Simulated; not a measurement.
# V_B in BP (F-43m), charge −3, part 2 of 2

One charge state (−3) of a vacancy in BP (F-43m), run in a cell of 54 host atoms with 1 B taken out.

Plane-wave PAW DFT, r2SCAN; relaxation and single points of a defect supercell at fixed charge in a uniform background.

So far: Starting point; Relaxing the atoms, r2SCAN.

## 3. Single point on the relaxed structure

Level of this step: plane-wave PAW DFT, r2SCAN; single point of a charged defect supercell on the structure relaxed with r2SCAN.

This run also reports how far each state near the gap is spread, and the spin density at the nuclei.

Input file qm3_M2.point/input.yaml:

```yaml
crystal:
  checkpoint: "../qm3_M2.relax.run"
  host: checkpoint
total_charge: -3
basis:
  ecutwfc: 500
  xc_grid: 2
hamiltonian:
  xc: r2scan
kpoints:
  mp_grid: { grid: [2, 2, 2], shift: [0.5, 0.5, 0.5] }
magnetization:
  spin_polarized: true
  initial_magnetization: 2
  spin_locking: { lock_magnetization: hard }
scf:
  occupations: { method: fixed }
  max_iter: 80
output:
  forces: true
  eigenvalues: true
  charged_corrections:
    epsilon: 9.31
    static_epsilon: 9.42
    defect_position: [0.666667, 0.333333, 0.666667]
  eigenstates: { localisation: true }
  populations: true
  efg: {}
checkpoint:
  read: "../qm3_M2.relax.run"
  write: "../qm3_M2.point.run"
  compress: false
  write_wavefunctions: false
  write_every: 100000
```

The run is started by

```console
> dft run input.yaml --threads 4 --pin off --max-ram 7536MiB --backend cpu --events-out ev --progress --plain --runs-dir out
```

Numbers of over 12 decimals in the logs are rounded to 6 here.

Output:

```text
[...]
crystal.checkpoint: the structure is that of <dir>, a `relax` run, at its step 14: its result, under r2scan at a charge of -3 e; 53 atoms read, 0 with a starting moment; crystal.structure_sha256 for this input is
[...]
Crystal: 53 atoms, lattice volume = 630.197 Å³
Basis set: ecut = 500 eV, 16049 PW (Γ), exchange–correlation on 144×144×144 points (8 copies of the dense FFT grid, shifted against one another)
Bands: 162, of which v1, the nominal top of the filled ones, is band 108 counted from 1 (107 counted from 0)
Symmetry: 1 space group operations
[...]
k-points: 4 of 8 (time reversal used)
[...]
Stability of the state it starts from, as read at its close in the collinear treatment: not read, because the mixer in use, unlike msr1, does not test its closes by its own steps (another_mixer); its run was given moments
Starting moments: Σ|m| = 2 μB on 53 of 53 sites; this step starts from the density that it was given
[...]
SCF iter   1: F=—  HF=-24559.609516 eV  |F-HF|=—  |Δ(HF+E_count)|=         —  Δρ=2.53e-7 (↑2.07e-7 ↓2.53e-7)  dr2=1.47e-9  dr2_τ=5.35e-12  dr2_m=3.30e-11  M=2.000 μB ∫|m|=2.024 μB  β_m=1.20  ethr=2.15e-12  ⟨swp⟩=3.6  Hψ=3067  notcnv=0
[...]
SCF iter   2: F=-24559.609516 eV  HF=-24559.609516 eV  |F-HF|=2.07e-10  |Δ(HF+E_count)|=  1.53e-10  Δρ=1.88e-7 (↑1.69e-7 ↓1.88e-7)  dr2=1.03e-9  dr2_τ=2.58e-12  dr2_m=4.39e-12  M=2.000 μB ∫|m|=2.024 μB  ethr=1.00e-12  ⟨swp⟩=2.0  Hψ=1730  notcnv=0
SCF 1 converged in 2 iterations: F = -24559.609516 eV  dr2 = 1.03e-9
[...]
this state was not tested for a lower state beside it, because the mixer in use, unlike msr1, does not test its closes by its own steps (another_mixer; see scf.mixing.algorithm and scf.lower_state_search)
SCF converged after 2 iterations
Magnetization: 2.0000 μB (109.0000 up, 107.0000 down)
Absolute magnetization: 2.0251 μB (∫|ρ↑−ρ↓|, with the PAW one-centre terms)
[...]
Per-site moments (μB) at R_I (Å): [(0.00619746, 0.809769), (0.018886, 0.807826), (0.00818584, 0.811036), [... 50 left out ...]
Free energy (F): -24559.609516 eV
[...]
Internal energy: -24559.609516 eV  (E = F + TS)
E sigma→0 (E₀):  -24559.609516 eV
Fermi energy:    10.477858 (↑ 10.823693, ↓ 10.132024) eV
[...]
--- Forces (eV/Å), atoms counted from 1 ---
  atom   1  B      0.00430124     0.00331878    -0.00739172
  atom   2  P      0.00189577    -0.00807499     0.00718496
  [... 2 atoms left out ...]
  atom   5  B      0.00149901     0.00309605    -0.00910094
  [... 3 atoms left out ...]
  atom   9  B     -0.00087224    -0.00294248     0.00382843
  [... 12 atoms left out ...]
  atom  22  P      0.01199919    -0.00189526    -0.00115069
  [... 1 atom left out ...]
  atom  24  P     -0.01124219     0.00775028    -0.00233616
  atom  25  B      0.00139214    -0.00024224    -0.00164019
  [... 2 atoms left out ...]
  atom  28  P     -0.01024212    -0.00527364     0.00975733
  [... 8 atoms left out ...]
  atom  37  B      0.00931488    -0.00314030    -0.00275047
  [... 2 atoms left out ...]
  atom  40  P      0.01013389    -0.00166524     0.00520287
  atom  41  B     -0.00173374     0.00314526    -0.00576566
  [... 8 atoms left out ...]
  atom  50  B      0.00808432     0.00301330    -0.00683878
  [... 3 atoms left out ...]
  max |Σ_I F_I| component: 2.29e-3 eV/Å
--- PAW observables at the nuclei: V_zz in 10²¹ V/m², potentials from the cell's mean, atoms counted from 1 ---
  [... 8 lines on atoms farther from the defect left out ...]
  atom   5  B  V_zz =    -0.291768   η = 0.3429   by run symmetry: allowed
            electrostatic potential = -325.727232 V   contact ρ = 484.870058 e/Å³   contact ρ_s (e/Å³): all electrons +0.129418, valence +0.132101
  [... 6 lines on atoms farther from the defect left out ...]
  atom   9  B  V_zz =    -0.288503   η = 0.3209   by run symmetry: allowed
[...]
atom  22  P  V_zz =    -8.593646   η = 0.0139   by run symmetry: allowed
[...]
atom  24  P  V_zz =    -3.748467   η = 0.2198   by run symmetry: allowed
[...]
atom  25  B  V_zz =    -0.288426   η = 0.1871   by run symmetry: allowed
[...]
atom  28  P  V_zz =    -3.839040   η = 0.2194   by run symmetry: allowed
[...]
atom  37  B  V_zz =    -0.237383   η = 0.3773   by run symmetry: allowed
[...]
atom  40  P  V_zz =    -5.562746   η = 0.0472   by run symmetry: allowed
[...]
atom  41  B  V_zz =    -0.404420   η = 0.4321   by run symmetry: allowed
[...]
atom  50  B  V_zz =    -0.235466   η = 0.3704   by run symmetry: allowed
[...]
--- Charged-cell corrections in eV (Makov–Payne, q = -3.000 e, ε = 9.310 of the electrons, 9.420 with the ions) ---
[...]
E_corr1          = +2.344744  (monopole, q²α_M/2εL)
  F Makov-Payne    = n/a  (the rows are of the electrons' constant alone; dft place-levels tells what screens the charge)
[...]
--- Band table (eV; the first three rows and the last of 8) ---
[...]
[... further k-points left out ...]
--- Löwdin populations: 53 sites ---
  site symbol       q [e]    m [muB]
     0      B      3.7225     0.0178
     1      P      4.2812     0.0398
  [... 2 atoms left out ...]
     4      B      3.7169     0.0304
  [... 3 atoms left out ...]
     8      B      3.7163     0.0308
  [... 12 atoms left out ...]
    21      P      4.7286     0.0143
  [... 1 atom left out ...]
    23      P      4.6008     0.2729
    24      B      3.7189     0.0220
  [... 2 atoms left out ...]
    27      P      4.6033     0.2684
  [... 8 atoms left out ...]
    36      B      3.7092     0.0372
  [... 2 atoms left out ...]
    39      P      4.6452     0.1899
    40      B      3.7186     0.0252
  [... 8 atoms left out ...]
    49      B      3.7092     0.0378
  [... 3 atoms left out ...]
  spilling = 0.009564 (of n_electrons = 216.000000)
```

Elapsed: 51 s, on 4 threads of Arm Neoverse V2, shared host; peak memory 2.8 GiB; 3.3 min of CPU time.

From eigenstates.tsv, first k-point; energies on the run's zero. The participation number counts the atoms that a state is spread over, of 53; bands count from 0.

```tsv
spin	band	energy (eV)	occupation	participation	largest share on	share
down	101	7.794	1.00	41.0	P22	0.05
down	102	7.835	1.00	46.9	P47	0.03
down	103	8.501	1.00	44.6	P40	0.04
down	104	8.505	1.00	44.9	P24	0.03
down	105	9.502	1.00	6.5	P22	0.36
down	106	10.132	1.00	8.2	P40	0.31
down	107	10.238	0.00	8.7	P24	0.23
down	108	10.919	0.00	51.1	P40	0.03
down	109	10.942	0.00	50.5	P24	0.03
down	110	10.960	0.00	49.7	P14	0.03
down	111	11.213	0.00	47.4	B48	0.03
up	103	8.422	1.00	41.9	P24	0.05
up	104	8.433	1.00	42.3	P40	0.06
up	105	9.390	1.00	6.3	P22	0.37
up	106	9.744	1.00	9.2	P24	0.22
up	107	9.786	1.00	8.2	P40	0.31
up	108	10.824	1.00	51.3	P49	0.03
up	109	10.858	0.00	51.1	P8	0.03
up	110	10.893	0.00	49.7	P14	0.03
up	111	11.134	0.00	47.2	B31	0.03
up	112	11.155	0.00	47.0	P8	0.03
up	113	11.260	0.00	44.3	P14	0.04
```

Under r2SCAN at the first k-point of a 2×2×2 shifted mesh, the highest filled state is spin up, spread over 51 of 53 atoms, and the lowest empty one, 0.59 eV below it, is spin down, spread over 9 of 53 atoms.

Valence electrons by atom (Löwdin), nearest atoms first, with the excess over far atoms of the same element, which can also hold differences between inequivalent host sites (the log counts sites from 0):

```tsv
atom	distance from the centre (Å)	electrons	excess
P22	1.90	4.729	0.444
P24	1.91	4.601	0.316
P40	1.92	4.645	0.360
P28	1.92	4.603	0.318
B37	3.17	3.709	-0.015
B50	3.18	3.709	-0.015
B5	3.19	3.717	-0.007
B9	3.19	3.716	-0.008
```

The largest moments in the atoms' spheres: P24 0.10, P28 0.10, P40 0.07, B50 0.03, B37 0.02, P32 0.02 μB.

Isotropic hyperfine couplings from the contact spin densities (Fermi contact term with core polarisation, no dipolar part), the largest:

```tsv
atom	isotope	distance from the centre (Å)	contact spin density (e/Å³)	A (MHz)
P24	31P	1.91	1.84	246.5
P28	31P	1.92	1.81	242.2
P40	31P	1.92	1.14	152.4
P4	31P	4.94	0.382	51.3
P32	31P	4.94	0.297	39.8
P49	31P	5.89	0.271	36.4
P20	31P	4.94	0.252	33.9
P34	31P	4.94	0.248	33.3
P30	31P	3.77	0.199	26.8
P6	31P	3.75	0.191	25.6
```

From the caveats of place-levels on the r2SCAN run of this state at a 2×2×2 shifted mesh, each cut to its opening words:

- charge −3 (2 μB): it parts from the run at its places by a charge that spreads by about 1.8 Å along one vector (1.4 Å or more is wide), by its potential at epsilon 9.31, taken [...]
- charge −3 (2 μB): its alignment with the host at atomic sites is doubtful: the mean over the far sites moves by +0.1239 eV from their farther parts to their nearer, more than [...]
- charge −3 (2 μB): its moments are held at its close (magnetization.spin_locking), by a field of 0.406 eV a Bohr magneton, and its energy and levels are of the state that this [...]
- charge −3 (2 μB): filled levels lie above empty ones at the fixed electron count
- charge −3 (2 μB): flagged: stability check not made

## 4. Results

| Item | Value |
| --- | --- |
| charge | −3 |
| total moment | 2.00 μB, locked in the input |
| energy over the lowest state of this charge, uncorrected | 0.78 eV |
| energy gained in the first finished relaxation of this state as set up | 1.61 eV, from the randomly displaced start |
| largest displacement from the ideal sites | 0.06 Å |
| atoms nearest to the centre | P 1.90, P 1.91, P 1.92, P 1.92, B 3.17, B 3.18, B 3.19, B 3.19, B 3.19, B 3.20, B 3.20, B 3.20, B 3.20, B 3.20 Å |
| highest filled state at the first k-point | spin up, spread over 51 of 53 atoms |
| lowest empty state at the first k-point | 0.59 eV below it, spin down, spread over 9 of 53 atoms |

In words: At charge −3 the cell relaxes by 1.61 eV from its start (a figure that depends in part on that start) in its first finished relaxation; after the last one (r2SCAN) atoms stand up to 0.06 Å from the ideal sites; at the first k-point the highest filled state is spread over 51 of 53 atoms and the lowest empty one lies 0.59 eV below it. place-levels (r2SCAN) holds charge −3 at 0 μB (lowest) and 2 μB (0.65 eV over the lowest), and puts (−1/−3) at 1.44 eV (with band filling) above the valence top, with a gap of 1.41 eV. Another run of this charge, with another spin or start, lies 0.78 eV lower under r2SCAN at a 2×2×2 shifted mesh, so this is not the ground state. The energy fell by 1.606 eV from the randomly displaced start; against the sites as typed, P24 ends farthest off, by 0.06 Å, once the mean shift is taken out. Under r2SCAN the spin or a carrier reads as spread out; as far as it is, those hyperfine couplings shrink as the cell grows and aren't those of a centre alone. Limits: r2SCAN makes the gap too small and tends to spread out bound carriers.

[Logs are printed without paths, hosts, clocks, repeated set-up lines and the standing remarks that a program may print on its own settings, such as how far it seeks lower states.]

[Hosts, paths, dates, database ids (printed as entryN), source tags and the programs' standing remarks are cut or masked in the printed files.]

[A defect's name tells the site on which it was built; relaxed atoms can leave that site.]

[For some hosts the program warned that the k-mesh of the response run may be too coarse for force constants and the static dielectric constant; such warnings are not shown here.]
